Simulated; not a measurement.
# PrIn3: unfolded bands

How much of the parent's band structure survives the superstructure in PrIn3? Spin–orbit coupling is left out of the bands unless a step names it.

Calculated with an electronic-structure code; DFT, LDA+U, plane-wave PAW, default files, scalar-relativistic, in the first sound run; inputs show where later runs differ.

In doubt: a part-filled 4f shell, where there is one, can sit in one of many states, so energies may not be the lowest and differences between runs may mislead; derivatives with an open 4f shell can jump between states, which bears on forces and vibrations.

### Step 1. The starting structure

Symmetry: Pm-3m, No. 221, cubic system. Conventional cell: a = 4.671 Å, b = 4.671 Å, c = 4.671 Å, α = 90.00°, β = 90.00°, γ = 90.00°. Pr has 12 In at 3.30 Å nearest. In has 8 In at 3.30 Å and 4 Pr at 3.30 Å nearest. Farther neighbours are not listed.

### Step 2. Effective bands

The supercell folds the bands of 4 small cells together. Projecting each state on the small cell's wave vectors undoes that and gives the initial-state part of what angle-resolved photoemission maps, without matrix elements.

The input, input.yaml:

```yaml
crystal:
  lattice:
    - [4.6707, 0.0, 0.0]
    - [0.0, 4.6707, 0.0]
    - [0.0, 0.0, 4.6707]
  atoms:
    - { symbol: Pr, position: [0.0, 0.0, 0.0], spin: 2.0 }
    - { symbol: In, position: [0.5, 0.5, 0.0] }
    - { symbol: In, position: [0.5, 0.0, 0.5] }
    - { symbol: In, position: [0.0, 0.5, 0.5] }
magnetization:
  spin_polarized: true
kpoints:
  mp_grid: { grid: [8, 8, 8] }
  band_path:
    path:
      - [[0.0, 0.0, 0.0], [0.0, 0.5, 0.0], [0.5, 0.5, 0.0], [0.0, 0.0, 0.0], [0.5, 0.5, 0.5], [0.0, 0.5, 0.0]]
      - [[0.5, 0.5, 0.5], [0.5, 0.5, 0.0]]
    npoints: 8
scf:
  occupations: { method: fermi_dirac, width: 0.05 }
  n_extra_bands: 10
hamiltonian:
  xc: lda
  pseudopotentials: { kind: paw }
  hubbard: [{ species: Pr, l: f, u_eff: 6 }]
output:
  forces: true
  stress: true
  dos:
    projected: true
    de: 0.05
    e_range: [-30, 12]
    nscf_kmesh: { grid: [10, 10, 10] }
  fatbands: true
  eigenstates:
    kpoints:
      - [0.0, 0.0, 0.0]
      - [0.0, 0.08333333, 0.0]
      - [0.0, 0.16666667, 0.0]
      - [0.0, 0.25, 0.0]
      - [0.0, 0.33333333, 0.0]
      - [0.0, 0.41666667, 0.0]
      # [... 44 more points ...]
      - [0.16666667, 0.0, 0.0]
      - [0.08333333, 0.0, 0.0]
    e_range: [-9.0, 4.0]
    unfold: { supercell_matrix: [[-1, 1, 1], [1, -1, 1], [1, 1, -1]] }
```

Launch:

```bash
> dft run input.yaml --threads 4 --pin off --max-ram 10240MiB --backend cpu --events-out ev --progress --plain --runs-dir out
```

Numbers of over 12 decimals in the logs are rounded to 6 here.

What it wrote:

```text
Pr: projections on atomic orbitals take those of the free atom [Kr 4d10] 4f3 5s2 5p6 5d0 6s2, of charge +0.00 (hamiltonian.pseudopotentials.projection_atoms); the dataset's partial waves leave at most 1.4e-3 of an orbital's norm unspanned inside its sphere
In: projections on atomic orbitals take those of the free atom [Kr] 4d10 5s2 5p1, of charge +0.00 (hamiltonian.pseudopotentials.projection_atoms); the dataset's partial waves leave at most 3.8e-6 of an orbital's norm unspanned inside its sphere
scf.n_extra_bands = 10 over 26 filled bands (N_el = 52.0): the run solves 36 bands
Engine: dft, x86_64-unknown-linux-gnu
Pseudopotentials: kind: paw
Pseudopotential: Pr, paw, valence charge 13, recommended cutoff 420 eV (normal), Pr.paw
Pseudopotential: In, paw, valence charge 13, recommended cutoff 420 eV (normal), In.paw
Functional definition: SPW92
  exchange = slater_x
  correlation = pw_c
Crystal: 4 atoms, lattice volume = 101.893 Å³
Basis set: ecut = 420 eV, 1935 PW (Γ)
Bands: 40, of which v1, the nominal top of the filled ones, is band 26 counted from 1 (25 counted from 0)
Symmetry: 48 space group operations
Space group: Pm-3m (ITA 221), of the structure as read, at distance tolerance 4.7e-5 Å
Magnetic group: BNS 221.92 (UNI 1594), of the structure as read, at distance tolerance 4.7e-5 Å
k-points: 35 of 512
Non-local potential: Pr, projectors of the file, l = 0: 3, l = 1: 2, l = 2: 2, l = 3: 3
Non-local potential: In, projectors of the file, l = 0: 2, l = 1: 2, l = 2: 2, l = 3: 2
PAW form: soft (Blöchl's): semilocal exchange-correlation on the pseudo side does not see the compensation charge
PAW frozen core: Pr, regenerated for the run's functional, and the local potential with it (the file was generated under x = pbe(κ = 0.804, μ = 0.219515), c = pbe(β = 0.066725))
PAW frozen core: In, regenerated for the run's functional, and the local potential with it (the file was generated under x = pbe(κ = 0.804, μ = 0.219515), c = pbe(β = 0.066725))
PAW one-centre angular grid: Pr, 590 points (default); XC on 64 Gauss nodes
PAW one-centre angular grid: In, 590 points (default); XC on 64 Gauss nodes
Initial density: superposition of atomic densities (chi_scale 0.1, normalization cell, long waves kept (reshape's long-wave potential 0.00 eV rms))
Initial wavefunctions: pseudopotential atomic-orbital guess
Functional: x = slater, c = lda
SCF iter   1: F=—  HF=-23126.516068 eV  |F-HF|=—  |Δ(HF+E_count)|=         —  Δρ=3.30e-2 (↑3.13e-2 ↓3.30e-2)  dr2=8.16e0  dr2_m=3.77e-1  M=1.988 μB ∫|m|=2.130 μB  β_m=0.30  ethr=3.10e-3  ⟨swp⟩=5.9  Hψ=10930  notcnv=0  defer=38
preconditioner: auto → Kerker (q_TF=auto, 2.439 Å⁻¹)  [metal: Δε(μ)=0.060 eV  Ē_g=12.929 eV  σ=0.050 eV  W_gap=0.29  n_scr=26 (ndim 8)  ℏωp=26.0 eV  f_vac=0.000  D(μ)=1.66/eV (n_scr^D=6)]
spin=Collinear: Kerker preconditioning applied to the charge; magnetization (m = ρ↑ − ρ↓) channel mixes plain (no charge-response kernel on spin).
SCF iter   2: F=—  HF=-23125.266942 eV  |F-HF|=—  |Δ(HF+E_count)|=    1.25e0  Δρ=2.18e-2 (↑2.09e-2 ↓2.18e-2)  dr2=3.45e0  dr2_m=1.87e-1  M=2.050 μB ∫|m|=2.146 μB  β_m=0.54  ethr=3.10e-3  ⟨swp⟩=3.2  Hψ=5515  notcnv=0  defer=1
SCF iter   3: F=—  HF=-23124.468156 eV  |F-HF|=—  |Δ(HF+E_count)|=   7.99e-1  Δρ=4.99e-3 (↑4.87e-3 ↓4.99e-3)  dr2=2.38e-1  dr2_m=4.46e-3  M=2.051 μB ∫|m|=2.121 μB  β_m=0.68  ethr=3.10e-3  ⟨swp⟩=3.2  Hψ=5692  notcnv=0  defer=1
SCF iter   4: F=—  HF=-23124.398160 eV  |F-HF|=—  |Δ(HF+E_count)|=   7.00e-2  Δρ=1.44e-3 (↑1.31e-3 ↓1.44e-3)  dr2=8.71e-3  dr2_m=8.75e-4  M=2.042 μB ∫|m|=2.105 μB  β_m=0.75  ethr=4.57e-4  ⟨swp⟩=3.0  Hψ=4519  notcnv=0  defer=1
SCF iter   5: F=—  HF=-23124.401437 eV  |F-HF|=—  |Δ(HF+E_count)|=   3.28e-3  Δρ=5.19e-4 (↑5.16e-4 ↓5.19e-4)  dr2=1.94e-3  dr2_m=5.49e-5  M=2.052 μB ∫|m|=2.109 μB  β_m=0.87  ethr=1.67e-5  ⟨swp⟩=2.0  Hψ=3839  notcnv=0
SCF iter   6: F=—  HF=-23124.401553 eV  |F-HF|=—  |Δ(HF+E_count)|=   1.16e-4  Δρ=1.36e-4 (↑1.36e-4 ↓1.27e-4)  dr2=1.22e-4  dr2_m=1.50e-6  M=2.058 μB ∫|m|=2.112 μB  β_m=0.94  ethr=3.73e-6  ⟨swp⟩=2.0  Hψ=3769  notcnv=0
SCF iter   7: F=—  HF=-23124.401542 eV  |F-HF|=—  |Δ(HF+E_count)|=   1.10e-5  Δρ=3.29e-5 (↑3.27e-5 ↓3.29e-5)  dr2=6.98e-6  dr2_m=2.03e-8  M=2.058 μB ∫|m|=2.112 μB  β_m=0.97  ethr=2.35e-7  ⟨swp⟩=2.1  Hψ=3489  notcnv=0
Bands: 36, of which v1, the nominal top of the filled ones, is band 26 counted from 1 (25 counted from 0)
Symmetry: 16 space group operations
k-points: 75 of 512
Initial density: handed on by an earlier stage of this run
SCF iter   1: F=—  HF=-23124.432753 eV  |F-HF|=—  |Δ(HF+E_count)|=         —  Δρ=1.99e-2 (↑1.99e-2 ↓4.64e-4)  dr2=6.33e-2  dr2_m=9.58e-2  M=2.044 μB ∫|m|=2.112 μB  ethr=1.92e-6  ⟨swp⟩=7.9  Hψ=29189  notcnv=0  defer=117
iteration 1: the SCF starts in the orbital order of the open f shells that the search before it chose, by its bands or by converging an SCF in each of two, with that order's moments; no other order was found more than 0.2 meV higher (one found slightly lower counts as degenerate)
preconditioner: auto → Kerker (q_TF=auto, 2.439 Å⁻¹)  [metal: Δε(μ)=0.106 eV  Ē_g=13.568 eV  σ=0.050 eV  W_gap=0.46  n_scr=26 (ndim 8)  ℏωp=26.0 eV  f_vac=0.000  D(μ)=1.42/eV (n_scr^D=6)]
spin=Collinear: Kerker preconditioning applied to the charge; magnetization (m = ρ↑ − ρ↓) channel mixes plain (no charge-response kernel on spin).
SCF iter   2: F=—  HF=-23124.437262 eV  |F-HF|=—  |Δ(HF+E_count)|=   4.51e-3  Δρ=8.22e-4 (↑5.36e-4 ↓8.22e-4)  dr2=1.12e-3  dr2_m=8.85e-5  M=2.046 μB ∫|m|=2.112 μB  β_m=0.30  ethr=1.92e-6  ⟨swp⟩=4.0  Hψ=18081  notcnv=0
SCF iter   3: F=—  HF=-23124.437056 eV  |F-HF|=—  |Δ(HF+E_count)|=   2.06e-4  Δρ=5.95e-4 (↑3.34e-4 ↓5.95e-4)  dr2=5.33e-4  dr2_m=4.22e-5  M=2.046 μB ∫|m|=2.111 μB  β_m=0.56  ethr=1.92e-6  ⟨swp⟩=2.1  Hψ=6558  notcnv=0
SCF iter   4: F=—  HF=-23124.436911 eV  |F-HF|=—  |Δ(HF+E_count)|=   1.45e-4  Δρ=1.12e-4 (↑6.77e-5 ↓1.12e-4)  dr2=2.84e-5  dr2_m=2.10e-6  M=2.045 μB ∫|m|=2.110 μB  β_m=0.74  ethr=1.03e-6  ⟨swp⟩=2.1  Hψ=10145  notcnv=0
SCF iter   5: F=—  HF=-23124.436910 eV  |F-HF|=—  |Δ(HF+E_count)|=   9.20e-7  Δρ=4.81e-5 (↑4.81e-5 ↓1.81e-5)  dr2=2.45e-6  dr2_m=4.49e-7  M=2.044 μB ∫|m|=2.110 μB  β_m=0.87  ethr=5.46e-8  ⟨swp⟩=2.0  Hψ=7398  notcnv=0
SCF iter   6: F=—  HF=-23124.436915 eV  |F-HF|=—  |Δ(HF+E_count)|=   4.90e-6  Δρ=1.37e-5 (↑1.37e-5 ↓8.72e-6)  dr2=1.31e-7  dr2_m=8.16e-8  M=2.044 μB ∫|m|=2.110 μB  β_m=0.93  ethr=4.71e-9  ⟨swp⟩=2.0  Hψ=9320  notcnv=0
SCF iter   7: F=—  HF=-23124.436916 eV  |F-HF|=—  |Δ(HF+E_count)|=   1.20e-6  Δρ=7.57e-6 (↑7.57e-6 ↓4.44e-6)  dr2=1.24e-7  dr2_m=1.31e-8  M=2.044 μB ∫|m|=2.110 μB  β_m=0.97  ethr=1.92e-10  ⟨swp⟩=6.0  Hψ=22494  notcnv=0
SCF iter   8: F=-23124.436916 eV  HF=-23124.436916 eV  |F-HF|=2.52e-8  |Δ(HF+E_count)|=   1.68e-7  Δρ=2.90e-6 (↑2.90e-6 ↓2.19e-6)  dr2=4.14e-8  dr2_m=5.62e-10  M=2.044 μB ∫|m|=2.110 μB  ethr=1.92e-10  ⟨swp⟩=2.2  Hψ=19342  notcnv=0
SCF 1 converged in 8 iterations: F = -23124.436916 eV  dr2 = 4.14e-8
  greatest PAW one-centre occupation: 0.982 electrons in one spin orbital (limit 2), on the In atom at site 3 (counted from 0), in its partial waves of l = 2
Symmetry: 8 space group operations
k-points: 90 of 512
Initial density: read from a saved state, or passed on in memory by an earlier SCF of this step, an earlier step, the calling program or the single point that the run made first
Starting moments: Σ|m| = 2 μB on 1 of 4 sites; this step starts from the density that it was given
iter 1 solved again at ethr=1.52e-10 eV; its pass at ethr=1.92e-6 eV (dr2=7.88e-8 eV) is discarded
SCF iter   1: F=—  HF=-23124.436916 eV  |F-HF|=—  |Δ(HF+E_count)|=         —  Δρ=2.90e-6 (↑2.90e-6 ↓2.19e-6)  dr2=4.14e-8  dr2_m=5.63e-10  M=2.044 μB ∫|m|=2.110 μB  ethr=1.52e-10  ⟨swp⟩=1.1  Hψ=59511  notcnv=0
preconditioner: auto → Kerker (q_TF=auto, 2.439 Å⁻¹)  [metal: Δε(μ)=0.010 eV  Ē_g=14.070 eV  σ=0.050 eV  W_gap=0.05  n_scr=26 (ndim 8)  ℏωp=26.0 eV  f_vac=0.000  D(μ)=1.57/eV (n_scr^D=6)]
spin=Collinear: Kerker preconditioning applied to the charge; magnetization (m = ρ↑ − ρ↓) channel mixes plain (no charge-response kernel on spin).
SCF iter   2: F=—  HF=-23124.436896 eV  |F-HF|=—  |Δ(HF+E_count)|=   2.09e-5  Δρ=2.48e-5 (↑1.31e-5 ↓2.48e-5)  dr2=2.95e-7  dr2_m=7.55e-8  M=2.044 μB ∫|m|=2.110 μB  ethr=1.92e-6  ⟨swp⟩=1.0  Hψ=20402  notcnv=0
SCF iter   3: F=-23124.436916 eV  HF=-23124.436916 eV  |F-HF|=2.57e-9  |Δ(HF+E_count)|=   2.09e-5  Δρ=8.08e-7 (↑8.08e-7 ↓6.85e-7)  dr2=3.23e-9  dr2_m=1.34e-11  M=2.044 μB ∫|m|=2.110 μB  ethr=1.92e-10  ⟨swp⟩=1.8  Hψ=14702  notcnv=0
an SCF along what the orbitals of the run's state read of its open shells (or to have them read: on a GPU, or by another smearing), with 40 of the crystal's symmetry operations given up (90 k-points in place of 35), reached no lower state that the run goes on to. This is no proof of a minimum
NSCF: frozen V_eff on 50 k-points
NSCF: frozen V_eff on 126 k-points
[...]
SCF converged after 15 iterations (7 of them in the search for the orbital order of the open f shells)
Magnetization: 2.0444 μB (27.0222 up, 24.9778 down)
Absolute magnetization: 2.1048 μB (∫|ρ↑−ρ↓|, with the PAW one-centre terms)
Spin contamination: 0.0261 ħ² per cell (⟨S²⟩ above its minimum at these occupations)
Per-site moments (μB) at R_I (Å): [(2.006860, 1.362357), (-0.00478092, 1.362357), (-0.00478092, 1.362357), (-0.00164071, 1.362357)]
Free energy (F): -23124.436916 eV
Harris-Foulkes:  -23124.436916 eV  (|F-HF|=2.52e-8)
Internal energy: -23124.423974 eV  (E = F + TS)
E sigma→0 (E₀):  -23124.430445 eV
Entropy (-TS):   -0.012942 eV (-3.236 meV/atom)
Fermi energy:    11.883374 eV
--- Per-component energies (eV) ---
  E_band       = -44.213813
  E_kinetic    = 1079.560243
  E_local      = -3625.650871  (includes V_loc(G=0)·N_el)
  E_nonlocal   = 1165.518805
  E_hartree    = 1399.766164
  E_xc         = -867.772975
  E_vxc        = -554.747704  (∫ρ·V_xc dr)
  E_hubbard    = 0.241799  (on-site DFT+U / exact-exchange correction)
  E_vhub       = -5.659633  (the Hubbard potential's part of the band-sum identity)
  E_paw        = -17499.878136  (= ΣΔE_a)
  E_vpaw       = -902.770434  (= ΣTr[D̂ρ^β])
  E_aug_tail   = 0.000074  (compensation charges beyond the density's cutoff)
  E_ewald      = -4777.633179
  E_core_change = 1.424102  (= ΣΔE_core)
  E_smearing   = -0.012942  (= −TS)
  E_closure    = 0.000000  (closes the sum)
  Σ components = -23124.436916   (vs F -23124.436916, Δ=0.00e0)
--- Forces (eV/Å), atoms counted from 1 ---
  atom   1  Pr     0.00000000     0.00000000     0.00000000
  atom   2  In     0.00000000    -0.00000000     0.00000000
  atom   3  In     0.00000000     0.00000000     0.00000000
  atom   4  In     0.00000000     0.00000000     0.00000000
  max |Σ_I F_I| component: 5.80e-29 eV/Å
--- Stress (GPa, compression-positive) ---
       -2.616673       0.000000       0.000000
        0.000000      -2.923786       0.000000
        0.000000       0.000000      -2.923786
  P = ⅓ Tr σ = -2.8214 GPa (-28.214 kbar)
--- Band table (eV; the first three rows and the last of 150) ---
  k-point 0 ↑: bands = [... 22 lower, 8.7433, 8.7519, 10.6861, 10.6861, 10.6884, 13.3046, 13.7061, 13.7061, ... 6 higher]
  k-point 1 ↑: bands = [... 22 lower, 8.1786, 8.8880, 10.6468, 10.6493, 11.0823, 13.2004, 13.5677, 13.6945, ... 6 higher]
  k-point 2 ↑: bands = [... 22 lower, 7.5744, 9.2635, 10.5223, 10.5238, 11.8453, 12.6881, 13.0883, 13.3981, ... 6 higher]
  k-point 74 ↓: bands = [... 22 lower, 8.3922, 10.2974, 10.2974, 10.3129, 14.5444, 14.6465, 14.6465, 14.8774, ... 6 higher]
Occupation matrices written to <dir>
```

Wall time 54 s (4 threads of Intel Xeon Platinum 8375C at 2.90GHz (Ice Lake), shared host); peak memory 1.9 GiB; 3.3 min of CPU time.

Numbers from this step:

- free energy: -23124.4369 eV
- energy at zero smearing: -23124.4304 eV
- smearing term TS: 0.01294 eV
- Fermi energy: 11.88 eV
- magnetization: 2.044 μB
- absolute magnetization: 2.105 μB
- site moments: 2.007, -0.004781, -0.004781, -0.001641 μB
- symmetry operations: 16
- pressure: -2.821 GPa
- zero of energy: Fermi level
- share of occupied states in no projected shell: 9.00e-4 of the occupied states in the window
- DOS at the Fermi level: 1.809 states/eV/cell

A(k,E), total, spin up over k along the path and E. Zero: Fermi level.

Values in eV⁻¹, 12 rows by 16 columns, each cell a mean:
```
1.08 1.07 1.45 1.32 0.91 1.03 1.26 0.94 0.98 0.95 0.98 0.83 0.85 1.09 1.25 1.32
0.06 0.10 0.26 0.08 0.32 0.37 0.13 0.13 0.12 0.10 0.13 0.05 0.05 0.28 0.22 0.17
0.04 0.05 0.25 0.15 0.33 0.42 0.34 0.12 0.04 0.08 0.21 0.03 0.05 0.23 0.24 0.14
0.12 0.14 0.11 0.82 1.22 0.77 0.15 0.16 0.11 0.07 0.18 0.36 0.32 0.68 0.98 0.93
0.02 0.07 0.06 0.07 0.10 0.27 0.04 0.05 0.02 0.04 0.03 0.48 0.64 0.53 0.62 0.10
0.06 0.02 0.04 0.46 0.12 0.17 0.19 0.02 0.05 0.04 0.10 0.15 0.19 0.23 0.14 0.54
0.19 0.17 0.29 0.45 0.47 0.41 0.46 0.33 0.22 0.21 0.33 0.43 0.44 0.54 0.32 0.33
0.31 0.31 0.56 0.35 0.42 0.45 0.28 0.25 0.29 0.31 0.23 0.39 0.66 0.24 0.26 0.33
0.01 0.04 0.29 0.02 0.02 0.15 0.26 0.03 0.01 0.01 0.03 0.46 0.21 0.06 0.05 0.02
0.01 0.15 0.20 0.01 0.01 0.03 0.35 0.08 0.01 0.01 0.24 0.15 0.03 0.11 0.06 0.01
0.02 0.40 0.04 0.01 0.01 0.03 0.08 0.45 0.02 0.02 0.41 0.01 0.01 0.03 0.03 0.01
0.35 0.36 0.04 0.01 0.04 0.01 0.01 0.33 0.40 0.47 0.22 0.01 0.00 0.00 0.02 0.02
```
Columns: k along the path (Å⁻¹) from 0 to 6.04 (not evenly spaced); rows upwards: E (eV) from -8.71 to 1.87.

A(k,E), total, spin dn over k along the path and E. Zero: Fermi level.

Ten even steps from '0' (0.00 eV⁻¹) to '9' (1.93 eV⁻¹), each cell a mean:
```
011455120012210011000000015551
000121010012100000020000111120
000020000011000000000000010110
000001002120000000001000020110
000002001312100000000000010200
000002212342110000001000012111
000001689810001000002111246577
000000000110000000001654647310
000000000020000000000002111200
000000000011000000000001010120
000000430002000000000110020014
000001111000000000000010100000
000002001100000000000000200000
000012000110000000000002000000
000000000024200000000253000000
000030000000000000000200000000
000110000000000000001100000000
000200000001300000003000000000
000200000000130000012000000000
002200000000031000030000000000
004000000000004000220000000000
151000000000001512400000000000
```
Columns: k along the path (Å⁻¹) from 0 to 6.04 (not evenly spaced); rows upwards: E (eV) from -8.71 to 1.87.

Electronic bands along the path, in eV, zero at the Fermi level; # counts the bands kept:

```tsv
point	up #7	up #8	up #9	up #10	down #5	down #6	down #7	down #8
Γ	-1.20	-1.20	1.42	1.82	-1.17	-1.17	2.19	2.19
halfway	-1.37	-0.04	0.80	1.20	-1.29	0.04	0.68	1.53
X	-1.35	-1.25	1.29	1.58	-1.48	-1.12	1.67	1.71
halfway	-1.20	0.07	0.78	0.85	-1.07	0.17	0.67	1.04
M	-0.62	-0.61	1.13	1.45	-0.48	-0.43	1.16	1.76
halfway	-1.17	-0.36	0.28	1.14	-1.08	-0.39	0.41	1.34
Γ	-1.20	-1.20	1.42	1.82	-1.17	-1.17	2.19	2.19
halfway	-0.97	-0.94	1.08	1.47	-0.88	-0.84	1.17	1.99
R	-1.66	-1.66	-1.65	1.56	-1.59	-1.59	-1.58	2.65
halfway	-1.67	-1.60	0.11	1.55	-1.60	-1.51	0.20	2.43
X	-1.35	-1.25	1.29	1.58	-1.48	-1.12	1.67	1.71
jump to R	-1.66	-1.66	-1.65	1.56	-1.59	-1.59	-1.58	2.65
halfway	-1.70	-1.22	-1.21	1.53	-1.70	-1.12	-1.11	2.58
M	-0.62	-0.61	1.13	1.45	-0.48	-0.43	1.16	1.76
```

Of the projections kept (Pr s, Pr d, Pr f, In s, In p, not projected), the largest for each band there; the rest of the weight can lie on other orbitals:

```tsv
point	up #7	up #8	up #9	up #10	down #5	down #6	down #7	down #8
Γ	In p 0.94	In p 0.94	Pr f 0.96	Pr f 0.96	In p 0.95	In p 0.95	Pr d 0.97	Pr d 0.97
X	In s 0.93	Pr d 0.72	Pr f 0.68	Pr f 0.67	In p 0.54	Pr d 0.71	In p 0.74	In p 0.80
M	Pr d 0.65	Pr d 0.65	In p 0.63	Pr f 0.93	Pr d 0.63	Pr d 0.62	In p 0.63	In p 0.83
Γ	In p 0.94	In p 0.94	Pr f 0.96	Pr f 0.96	In p 0.95	In p 0.95	Pr d 0.97	Pr d 0.97
R	In p 0.94	In p 0.94	In p 0.94	Pr f 0.99	In p 0.93	In p 0.93	In p 0.93	Pr f 0.99
X	In s 0.93	Pr d 0.72	Pr f 0.68	Pr f 0.67	In p 0.54	Pr d 0.71	In p 0.74	In p 0.80
```

Peaks of A(k,E) at the labelled points: for each region the eleven nearest the zero at most, each over 6 % of that point's highest, and the highest may be left out; weight and spread sum the levels within three half widths or 0.3 eV, so near peaks share levels. Peaks of the spectral function:

```tsv
point	weight on	E (eV)	A (1/eV)	weight near the peak	rms spread of levels (eV)
Γ	total	-4.35	1.468	0.46	0
Γ	total	-3.13	0.323	0.103	0.028
Γ	total	-1.19	0.699	0.221	0.017
Γ	total	1.41	0.933	0.211	0
Γ	total	1.93	3.736	2.048	0.135
X	total	-4.35	1.651	0.509	0
X	total	-3.13	3.938	1.298	0.025
X	total	-1.19	5.992	1.926	0.017
X	total	1.41	1.21	0.282	0
X	total	1.93	4.405	2.478	0.14
U	total	-4.05	1.044	0.809	0.117
U	total	-1.15	7.144	2.677	0.047
U	total	-0.39	2.801	0.844	0.013
U	total	0.31	0.46	0.137	0.06
U	total	1.15	0.553	0.182	0.1
U	total	1.55	1.256	0.828	0.157
U	total	1.79	2.012	0.986	0.159
K	total	-4.05	1.044	0.809	0.117
K	total	-1.15	7.144	2.677	0.047
K	total	-0.39	2.801	0.844	0.013
K	total	0.31	0.46	0.137	0.06
K	total	1.15	0.553	0.182	0.1
K	total	1.55	1.256	0.828	0.157
K	total	1.79	2.012	0.986	0.159
L	total	-5.11	4.668	1.5	0.017
L	total	-4.27	1.695	0.5	0
L	total	-3.49	1.643	0.5	0.006
L	total	-1.63	4.24	1.5	0.036
L	total	1.73	2.024	1.25	0.184
W	total	-6.63	0.681	0.218	0.02
W	total	-4.29	1.634	0.508	0
W	total	-1.73	4.636	2.795	0.101
W	total	-1.57	5.806	3.235	0.153
W	total	-1.25	3.024	1.786	0.146
W	total	1.69	4.245	2.504	0.166
```

The DOS has structure finer than the step of the table below, so its rows give means over 1 eV, whole bins alone (the curve runs from -20.2 to 1.68 eV). Peaks (eV: height): total -18.6: 18.7, -18.0: 19.0, -14.3: 101; In 5p -18.0: 0.550, -5.3: 0.558, -1.3: 2.55, 0.6: 1.36; In 5s -7.2: 0.576, -5.1: 1.36, -4.2: 0.578, 0.7: 0.546; Pr 5d -14.3: 0.251, -5.0: 0.511, -1.3: 1.72, 0.6: 0.792; Pr 4f -4.2: 7.19.

* holds the states left over by the projection beside any projected weight of its own. DOS against E, zero at the Fermi level; means over each step; 7 of 9 lines; values in states/eV/cell:

```tsv
E (eV)	total	In 5p	In 5s	Pr 5d	Pr 4f	Pr 6s	Pr 6p*
-19	3.00	0.0809	0.0137	0.00290	1.7e-4	0.00157	0
-18	3.00	0.0886	0.0156	0.00320	1.9e-4	0.00178	0
-17	0	0	0	0	0	0	0
-16	0	0	0	0	0	0	0
-15	4.45	0.0102	0.00710	0.00943	0.00106	0.00151	0.00378
-14	25.5	0.0448	0.0130	0.0454	0.00563	0.00670	0.0505
-13	0	0	0	0	0	0	0
-12	0	0	0	0	0	0	0
-11	0	0	0	0	0	0	0
-10	0	0	0	0	0	0	0
-9	0.0922	0.0128	0.0473	4.0e-4	8.6e-6	0.0309	7.2e-4
-8	0.569	0.166	0.276	0.0186	2.6e-4	0.0952	0.0117
-7	1.05	0.363	0.486	0.127	0.00109	0.0405	0.0275
-6	0.855	0.284	0.364	0.132	0.0116	0.0435	0.0145
-5	2.28	0.456	0.988	0.344	0.403	0.0320	0.0364
-4	2.62	0.286	0.501	0.243	1.55	0.0100	0.0221
-3	0.901	0.366	0.256	0.207	0.0329	0.0238	0.00985
-2	1.92	1.21	0.130	0.475	0.0154	0.0471	0.0328
-1	2.82	1.53	0.0815	1.11	0.0209	0.0111	0.0412
0	1.66	0.744	0.243	0.576	0.0506	0.0161	0.0170
1	2.37	0.888	0.283	0.622	0.510	0.0267	0.0295
```

(Part 1 of 2 ends here.)

[Logs are printed without paths, hosts, clocks, repeated set-up lines and the standing remarks that a program may print on its own settings, such as how far it seeks lower states.]

[Hosts, paths, dates, database ids (printed as entryN), source tags and the programs' standing remarks are cut or masked in the printed files.]

[Maps of the electrostatic potential energy from the program leave out the sawtooth potential of an applied field or a dipole correction, so their vacuum need not be flat; work functions include it.]
